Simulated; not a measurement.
Computed results, one entry a study.

```
! title: TiTe2 (P-3m1) as a reference phase
! method: plane-wave PAW DFT, r2SCAN; relaxation of a reference phase for chemical potentials; PAW set soft_1
! program: unnamed code
! settings: cutoff 500 eV, 12×12×6 k-mesh, smearing width 0.05 eV, PAW set soft 1
! cost: 1 run, 42 s in all on 4 threads of Arm Neoverse V1, shared host (the runs of this entry)
! formation energy from Ti (hcp) and Te (trigonal tellurium): -0.832 eV/atom
! volume per atom, start and end: 28.36 and 28.78 Å³
! cell vectors at the end, lengths: 3.801, 3.801, 6.898 Å
CELL_PARAMETERS angstrom
3.80141 0.00000 0.00000
-1.90070 3.29212 0.00000
0.00000 0.00000 6.89843
ATOMIC_POSITIONS crystal
Ti 0.00000 0.00000 0.00000
Te 0.66667 0.33333 0.75376
Te 0.33333 0.66667 0.24624
```

[Logs are printed without paths, hosts, clocks, repeated set-up lines and the standing remarks that a program may print on its own settings, such as how far it seeks lower states.]

[Hosts, paths, dates, database ids (printed as entryN), source tags and the programs' standing remarks are cut or masked in the printed files.]
